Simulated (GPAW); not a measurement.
# Energy-loss spectra of LiCl at finite momentum

What would EELS show for LiCl at finite q? The cell comes from an older database entry, whose edges can differ from later determinations, mostly by under a per cent.

Program: GPAW 26.7.0. Level of theory: DFT, PBE, plane-wave PAW (GPAW data sets), scalar-relativistic, RPA, finite momentum transfer. Results are calculated unless marked as measured.

The database entry behind the starting cell differs from later determinations by our own check (0.1 to 0.3 % short, probably kX units), so it need not match the best structure at ambient conditions.

## 1. The starting structure

It takes space group Fm-3m (No. 225, cubic). Conventional cell: a = 5.130 Å, b = 5.130 Å, c = 5.130 Å, α = 90.00°, β = 90.00°, γ = 90.00°. Nearest to Cl lie 6 Li at 2.56 Å. Nearest to Li lie 6 Cl at 2.56 Å. Farther neighbours and most contacts between anions are not listed.

Structure file:

```
Cl Li
1.0
     0.00000    2.56477    2.56477
     2.56477    0.00000    2.56477
     2.56477    2.56477    0.00000
Cl Li
1 1
Direct
  0.50000 0.50000 0.50000
  0.00000 0.00000 0.00000
```

## 2. Ground state

First the ground state: is it a metal or has it a gap?

This step: DFT, PBE, plane-wave PAW (GPAW data sets), scalar-relativistic, ground state (GPAW 26.7.0).

File gs.py:

```python
from ase import Atoms
from ase.dft.bandgap import bandgap
from gpaw import GPAW, PW, FermiDirac

atoms = Atoms(['Cl', 'Li'],
              cell=[[0.000000000000, 2.564770000000, 2.564770000000],
                    [2.564770000000, 0.000000000000, 2.564770000000],
                    [2.564770000000, 2.564770000000, 0.000000000000]],
              scaled_positions=[[0.500000000000, 0.500000000000, 0.500000000000],
                                [0.000000000000, 0.000000000000, 0.000000000000]],
              pbc=[True, True, True])
atoms.calc = GPAW(mode=PW(500), xc='PBE', kpts={'size': (8, 8, 8), 'gamma': True},
                  occupations=FermiDirac(0.05), maxiter=150, txt='gs.txt')
print('energy (eV)', atoms.get_potential_energy())
print('Fermi level (eV)', atoms.calc.get_fermi_level())
print('valence electrons', atoms.calc.get_number_of_electrons())
print('gap (eV)', bandgap(atoms.calc, output=None)[0])
print('direct gap (eV)', bandgap(atoms.calc, direct=True, output=None)[0])
atoms.calc.write('gs.gpw')
```

Launch:

```sh
$ OMP_NUM_THREADS=1 python gs.py
```

Numbers of over 12 decimals in the logs are rounded to 6 here.

Log:

```text
__  _  _
 | _ |_)|_||  |
 |__||  | ||/\| - 26.7.0

Versions:
  Python: 3.12.14
  ASE:    3.29.0
  Numpy:  2.5.5
  Scipy:  1.18.1
  Libxc:  7.0.0

Input parameters:
  mode=PW(ecut=500.0),
  kpts=MonkhorstPack(size=(8, 8, 8), gamma=True),
  maxiter=150,
  occupations=Occupations(name='fermi-dirac', width=0.05, fixmagmom=False),
  xc=XC(name='PBE')

Diagonalizing LCAO Hamiltonian
Converting LCAO to pw mode

[...]
|          1 |         0.748 |     2.000 |
|          2 |         0.748 |     2.000 |
[...]
|          6 |        15.311 |     0.000 |
|          7 |        15.311 |     0.000 |

Gap: 6.324 eV
Transition (v -> c):
  (s=0, k=0, n=3, [0.00, 0.00, 0.00]) -> (s=0, k=0, n=4, [0.00, 0.00, 0.00])
No difference between direct/indirect transitions

--- standard output ---
energy (eV) -7.339242
Fermi level (eV) 3.610157
valence electrons 8.0
gap (eV) 6.323527
direct gap (eV) 6.323527
[key lines of the parts left out:]
Converged in 7 steps
Free energy:      -7.339242
dipole moment: (-2.953843, -2.953843, -2.953843)  # |e|*Ang
```

It took 3.4 s on 1 thread of Arm Neoverse V2, shared host; peak memory 0.13 GiB.

This step gave:

| Property | Result |
| --- | --- |
| energy | -7.339 eV |
| Fermi energy | 3.610 eV |
| gap on the k-mesh | 6.324 eV |
| direct gap on the mesh | 6.324 eV |
| electrons | 8 |

There is a gap, 6.32 eV on this mesh (points off the mesh can give less).

## 3. Bands for the response

At the fixed density, many empty bands are solved on the mesh of the response, since the spectrum sums over them.

This step: DFT, PBE, plane-wave PAW (GPAW data sets), scalar-relativistic, bands at fixed density (GPAW 26.7.0).

File nscf.py:

```python
from ase.dft.bandgap import bandgap
from gpaw import GPAW, FermiDirac

calc = GPAW('gs.gpw').fixed_density(kpts={'size': (12, 12, 12), 'gamma': True}, nbands=29, convergence={'bands': 23},
                                    occupations=FermiDirac(0.001), txt='nscf.txt')
print('gap (eV)', bandgap(calc, output=None)[0])
print('direct gap (eV)', bandgap(calc, direct=True, output=None)[0])
print('top band over the Fermi level (eV)', min(calc.get_eigenvalues(kpt=k)[22] for k in range(len(calc.get_ibz_k_points()))) - calc.get_fermi_level())
calc.write('full.gpw', mode='all')
```

Launch:

```sh
$ OMP_NUM_THREADS=1 python nscf.py
```

Log:

```text
Diagonalizing LCAO Hamiltonian
Converting LCAO to pw mode
convergence criteria:
- Maximum integral of absolute [eigenst]ate change: 4e-08 eV^2 / valence electron
maximum number of iterations: 150

SCF iterations
|iter     |      energy | eigst |  dens |
|iter:   1||             | +3.42 |       |
|iter:   2||             | +1.80 |       |
|iter:   3||             | -0.54 |       |
|iter:   4||             | -2.16 |       |
|iter:   5||             | -3.91 |       |
|iter:   6||             | -5.36 |       |
|iter:   7||             | -6.87 |       |
|iter:   8||             | -7.70c|       |
SCF steps: 8
  __  _  _
 | _ |_)|_||  |
 |__||  | ||/\| - 26.7.0

Versions:
  Python: 3.12.14
  ASE:    3.29.0
  Numpy:  2.5.5
  Scipy:  1.18.1
  Libxc:  7.0.0

Input parameters:
  mode=PW(ecut=500.0),
  convergence={'bands': 23},
  gpts=array([20, 20, 20]),
  kpts=MonkhorstPack(size=(12, 12, 12), gamma=True),
  maxiter=150,
  nbands=29,
  occupations=Occupations(name='fermi-dirac', width=0.001, fixmagmom=False),
  parallel={},
  xc=XC(name='PBE')

--- standard output ---
gap (eV) 6.319491
direct gap (eV) 6.323527
top band over the Fermi level (eV) 30.737903
```

Wall time 20 s (1 thread); peak memory 0.17 GiB.

This step gave:

```
gap on the k-mesh : 6.319 eV
```

## 4. Loss at finite momentum

At finite momentum transfer the loss function −Im 1/ε shows plasmons and single-particle transitions.

This step: DFT, PBE, plane-wave PAW (GPAW data sets), scalar-relativistic, RPA, finite momentum transfer (GPAW 26.7.0).

File eels.py:

```python
import numpy as np
from gpaw.response.df import DielectricFunction

df = DielectricFunction('full.gpw', frequencies={'type': 'nonlinear', 'domega0': 0.03, 'omega2': 8},
                        ecut=60,
                        eta=0.15,
                        nbands=23,
                        txt='df.txt')
for i, q_c in enumerate([[0.0833333333, 0.0000000000, 0.0000000000], [0.2500000000, 0.0000000000, 0.0000000000], [0.5000000000, 0.0000000000, 0.0000000000]]):
    df.get_eels_spectrum(xc='RPA', q_c=np.array(q_c), filename=f'eels_{i}.csv')
```

Launch:

```sh
$ OMP_NUM_THREADS=1 python eels.py
```

Log:

```text
Using integrator: PointIntegrator
NonLinearFrequencyDescriptor(from 0.000 to 51.018 eV, 468 points)
Nonperiodic BCs:  [False False False]
Using integrator: PointIntegrator
NonLinearFrequencyDescriptor(from 0.000 to 51.018 eV, 468 points)
Nonperiodic BCs:  [False False False]

Calculating chi0 body with:
    Ground state adapter containing:
    Number of spins: 1
    Number of kpoints: 1728
    Number of irreducible kpoints: 72
    Number of completely occupied states: 4
    Number of partially occupied states: 4

    Linear response parametrization:
    q_c: [0.0833333333, 0.0, 0.0]
    Number of frequency points: 468
    Planewave cutoff: 60.0
    Number of bands: 23
    Number of planewaves: 30
    Broadening (eta): 0.15

Integrating chi0 body.

Symmetries of q_c:
    Direct symmetries (Uq -> q): 6
    Indirect symmetries (TUq -> q): 0
In total 6 allowed symmetries.

364 groups of equivalent kpoints. 78.935185% reduction.

Integral kind: spectral function
```

Elapsed: 13 s, on 1 thread; peak memory 0.2 GiB.

This step gave:

```
centre of weight of the strongest loss peak in the window : 22.50 eV
```

The loss function −Im 1/ε(q,E) has structure finer than the step of the table below, so its rows give means over 1 eV, whole bins alone (the curve runs from 0 to 29.9 eV). Peaks (eV: height): q = 0.18 Å⁻¹ 16.0: 1.51, 22.7: 2.01; q = 0.53 Å⁻¹ 16.5: 1.18, 22.4: 1.60; q = 1.06 Å⁻¹ 15.6: 0.675, 21.9: 1.06, 27.1: 1.01.

The momentum lies along (-0.58, 0.58, 0.58). Loss function −Im 1/ε(q,E) against energy loss; means over each step:

```
energy loss (eV)  q = 0.18 Å⁻¹  q = 0.53 Å⁻¹  q = 1.06 Å⁻¹
               1        7.0e-4        5.9e-4        3.9e-4
               2       0.00145       0.00122        8.0e-4
               3       0.00234       0.00194       0.00125
               4       0.00349       0.00283       0.00178
               5       0.00527       0.00408       0.00246
               6        0.0101       0.00621       0.00342
               7        0.0461        0.0152       0.00547
               8         0.131        0.0727        0.0144
               9         0.193         0.153        0.0417
              10         0.234         0.164        0.0876
              11         0.288         0.238         0.145
              12         0.312         0.302         0.194
              13         0.344         0.341         0.337
              14         0.519         0.582         0.572
              15          1.04         0.971         0.611
              16          1.34          1.13         0.616
              17          1.22         0.998         0.496
              18          1.18         0.896         0.364
              19         0.975         0.645         0.355
              20         0.751         0.693         0.484
              21         0.879         0.968         0.782
              22          1.52          1.42          1.02
              23          1.60          1.40         0.911
              24         0.937          1.10         0.931
              25         0.695         0.792         0.912
              26         0.654         0.761         0.852
              27         0.712         0.784         0.944
              28         0.596         0.692         0.875
              29         0.542         0.594         0.737
```

## 5. Results

```
centre of weight of the strongest loss peak in the window (loss at finite momentum, q = 0.18 per Å) : 22.5 eV
```

At q = 0.18 Å⁻¹ the loss function has distinct maxima near 16.0 eV, 18.0 eV, 22.7 eV and 26.7 eV. Heights and fine structure depend on the k-mesh and the broadening typed. The window ends at 30 eV, and stronger loss can lie above it. Excitons are missing, and the PBE gap sets the onset of loss too low as a rule.

[Machine, clock and banner lines and Python warnings are left out of the logs.]

[Logs are printed without paths, hosts, clocks, repeated set-up lines and the standing remarks that a program may print on its own settings, such as how far it seeks lower states.]

[Hosts, paths, dates, database ids (printed as entryN), source tags and the programs' standing remarks are cut or masked in the printed files.]
